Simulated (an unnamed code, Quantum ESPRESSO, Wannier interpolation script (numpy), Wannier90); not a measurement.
# ZrAu2: spin Hall conductivity from Wannier functions, part 3 of 3

Aim: the intrinsic spin Hall conductivity of ZrAu2 and its change with filling.

Quantum ESPRESSO and Wannier90; PBEsol, plane waves, spinors with spin–orbit coupling; Wannier interpolation.

So far. Step 9 (Berry-phase sums): The model follows the run's bands within 1.5 eV of the Fermi energy to 15 meV r.m.s. and 76 meV at worst, inside the 50 and 400 meV that were set as limits. Step 9 (Berry-phase sums): On the meshes from coarse to fine the spin Hall component z:xy at 300 K reads 100, 88 and 90 (hbar/e) S/cm. The last step changes it by about 3 %.

### 9. Berry-phase sums (continued)

Level of this step: Wannier interpolation of PBEsol plane-wave DFT on spinors with spin-orbit coupling, PseudoDojo norm-conserving fully relativistic potentials; rigid bands, intrinsic parts (Wannier interpolation script (numpy)).

Lorentzian half width 0.05 eV; sound only where both levels lie in the frozen window. Table of interband conductivity by photon energy:

| photon energy (eV) | Re xx = Re yy (S/cm) | Re zz (S/cm) |
| --- | --- | --- |
| 0.0000 | 767 | 547 |
| 0.2500 | 1746 | 1271 |
| 0.5000 | 2330 | 1906 |
| 0.7500 | 3014 | 3024 |
| 1.0000 | 3396 | 4712 |
| 1.2500 | 3383 | 4324 |
| 1.5000 | 3317 | 4409 |
| 1.7500 | 4231 | 5914 |
| 2.0000 | 5786 | 8206 |
| 2.2500 | 6145 | 9201 |
| 2.5000 | 4793 | 8642 |
| 2.7500 | 4686 | 6938 |
| 3.0000 | 4692 | 3925 |
| 3.2500 | 4880 | 3052 |
| 3.5000 | 7648 | 3634 |
| 3.7500 | 10465 | 5211 |
| 4.0000 | 8603 | 6649 |
| 4.2500 | 9362 | 7673 |
| 4.5000 | 9381 | 9235 |
| 4.7500 | 9572 | 10350 |
| 5.0000 | 8667 | 11750 |
| 5.2500 | 8407 | 11549 |
| 5.5000 | 7476 | 7450 |
| 5.7500 | 7498 | 5961 |
| 6.0000 | 6502 | 5467 |

### 10. Spin Hall conductivity by postw90

postw90 gives one component by its own formula, as a check of size and sign.

The input, w.win:

```
(the same file with)
berry = true
berry_task = shc
shc_method = qiao
berry_kmesh = 13 13 13
shc_alpha = 2
shc_beta = 3
shc_gamma = 1
kubo_adpt_smr = false
kubo_smr_fixed_en_width = 0.02
fermi_energy_min = 17.9224
fermi_energy_max = 19.9224
fermi_energy_step = 0.1
```

Started as:

```bash
OMP_NUM_THREADS=1 mpirun -n 4 postw90.x w > shc.out
```

What it wrote:

```text
[excerpt: banners, tables of k-points and intermediate centres left out]
                                    SYSTEM
                                    ------
                              Lattice Vectors (Ang)
                    a_1    -1.785221   1.785221   4.415470
                    a_2     1.785221  -1.785221   4.415470
                    a_3     1.785221   1.785221  -4.415470
                   Unit Cell Volume:      56.28868  (Ang^3)
                        Reciprocal-Space Vectors (Ang^-1)
                    b_1     0.000000   1.759778   0.711497
                    b_2     1.759778   0.000000   0.711497
                    b_3     1.759778   1.759778   0.000000
 *----------------------------------------------------------------------------*
 |   Site       Fractional Coordinate          Cartesian Coordinate (Ang)     |
 +----------------------------------------------------------------------------+
 | zr   1   0.00000   0.00000   0.00000   |    0.00000   0.00000   0.00000    |
 | au   1   0.66832   0.66832   0.00000   |    0.00000  -0.00000   5.90188    |
 | au   2   0.33168   0.33168   0.00000   |   -0.00000   0.00000   2.92906    |
 *----------------------------------------------------------------------------*
 *-------------------------------- POSTW90 -----------------------------------*
 |  Number of Wannier Functions               :                54             |
 |  Number of electrons per state             :                 1             |
 |  Scissor shift applied to conduction bands :             0.000             |
 |  Number of valence bands                   :       not defined             |
 |  Fermi energy     :      21 steps from   17.922 to   19.922 eV             |
 |  Output verbosity (1=low, 5=high)          :                 1             |
[... cut ...]
 +----------------------------------------------------------------------------+
 | Completeness relation is fully satisfied [Eq. (B1), PRB 56, 12847 (1997)]  |
 +----------------------------------------------------------------------------+
 |                  b_k Vectors (Ang^-1) and Weights (Ang^2)                  |
 |                  ----------------------------------------                  |
 |            No.         b_k(x)      b_k(y)      b_k(z)        w_b           |
 |            ---        --------------------------------     --------        |
 +----------------------------------------------------------------------------+
 |                           b_k Directions (Ang^-1)                          |
 |                           -----------------------                          |
 |            No.           x           y           z                         |
 |            ---        --------------------------------                     |
 +----------------------------------------------------------------------------+
 Reading restart information from file w.chk :
 written on   at 22:46:35 ... done
 Reading overlaps from w.mmn in get_AA_R
 Reading spin matrices from w.spn in get_SS_R : Created
 Reading spin matrices from w.spn in get_SHC_R : Created
 Reading overlaps from w.mmn in get_SHC_R
 Properties calculated in module  b e r r y
   * Spin Hall Conductivity
     Qiao's SHC (Phys.Rev.B 98.214402)
     Fermi energy scan
 Calculation started
 Interpolation grid: 13 13 13
 Using fixed smearing
       fixed smearing width    0.020 eV
 Output data files related to Spin Hall conductivity:
   * w-shc-fermiscan.dat
 All done: postw90 exiting
```

T = 0 K, mesh [13, 13, 13]. Spin Hall conductivity, x:yz against shift of the Fermi energy, zero at the Fermi energy typed for the model:

| shift of the Fermi energy (eV) | spin Hall conductivity, x:yz ((hbar/e) S/cm) |
| --- | --- |
| -1.000 | 184 |
| -0.900 | 130 |
| -0.800 | 106 |
| -0.700 | 94.3 |
| -0.600 | 76.3 |
| -0.500 | 64.7 |
| -0.400 | -2.5 |
| -0.300 | -15.5 |
| -0.200 | 39.9 |
| -0.100 | 945 |
| 0.000 | -121 |
| 0.100 | -12.2 |
| 0.200 | 23.2 |
| 0.300 | -208 |
| 0.400 | 84.4 |
| 0.500 | 59.3 |
| 0.600 | 245 |
| 0.700 | 212 |
| 0.800 | 17.3 |
| 0.900 | 116 |
| 1.000 | 162 |

The scan is centred on the Fermi energy typed for the model. At zero temperature and on this coarse mesh it is a rough check: at zero shift it gives -121, and the dense sum at 300 K gave 53.1 for this component.

### 11. What came out

| Item | Value |
| --- | --- |
| spin Hall conductivity z:xy (spin:current,field) at 300 K | 90 (hbar/e) S/cm |
| orbital Hall conductivity z:xy at 300 K, atom-centred L of all projected shells | 690 (hbar/e) S/cm |
| Wannier functions | 54, miss along the path 15 meV r.m.s. near the Fermi energy |

What this shows: The spin Hall conductivity z:xy is 90 (hbar/e) S/cm (in doubt, see below). In doubt: the spin Hall value (not converged in the mesh). Only the intrinsic part is computed; wherever there are carriers, scattering adds side-jump and skew parts of either sign. The cell comes from a database of computed structures and need not be a phase that has been made.

[Logs and program files are shortened in this print: banners, set-up blocks, solver, clock and traceback lines can be left out without a mark of their own.]

[Logs are printed without paths, hosts, clocks, repeated set-up lines and the standing remarks that a program may print on its own settings, such as how far it seeks lower states.]

[Hosts, paths, dates, database ids (printed as entryN), source tags and the programs' standing remarks are cut or masked in the printed files.]

[Where a cell is said to come from a database of computed structures, the database is the Materials Project.]

[Lattice constants of own cells that a recipe calls measured were typed without a cited source.]

[This study's Quantum ESPRESSO runs used version 7.5.]
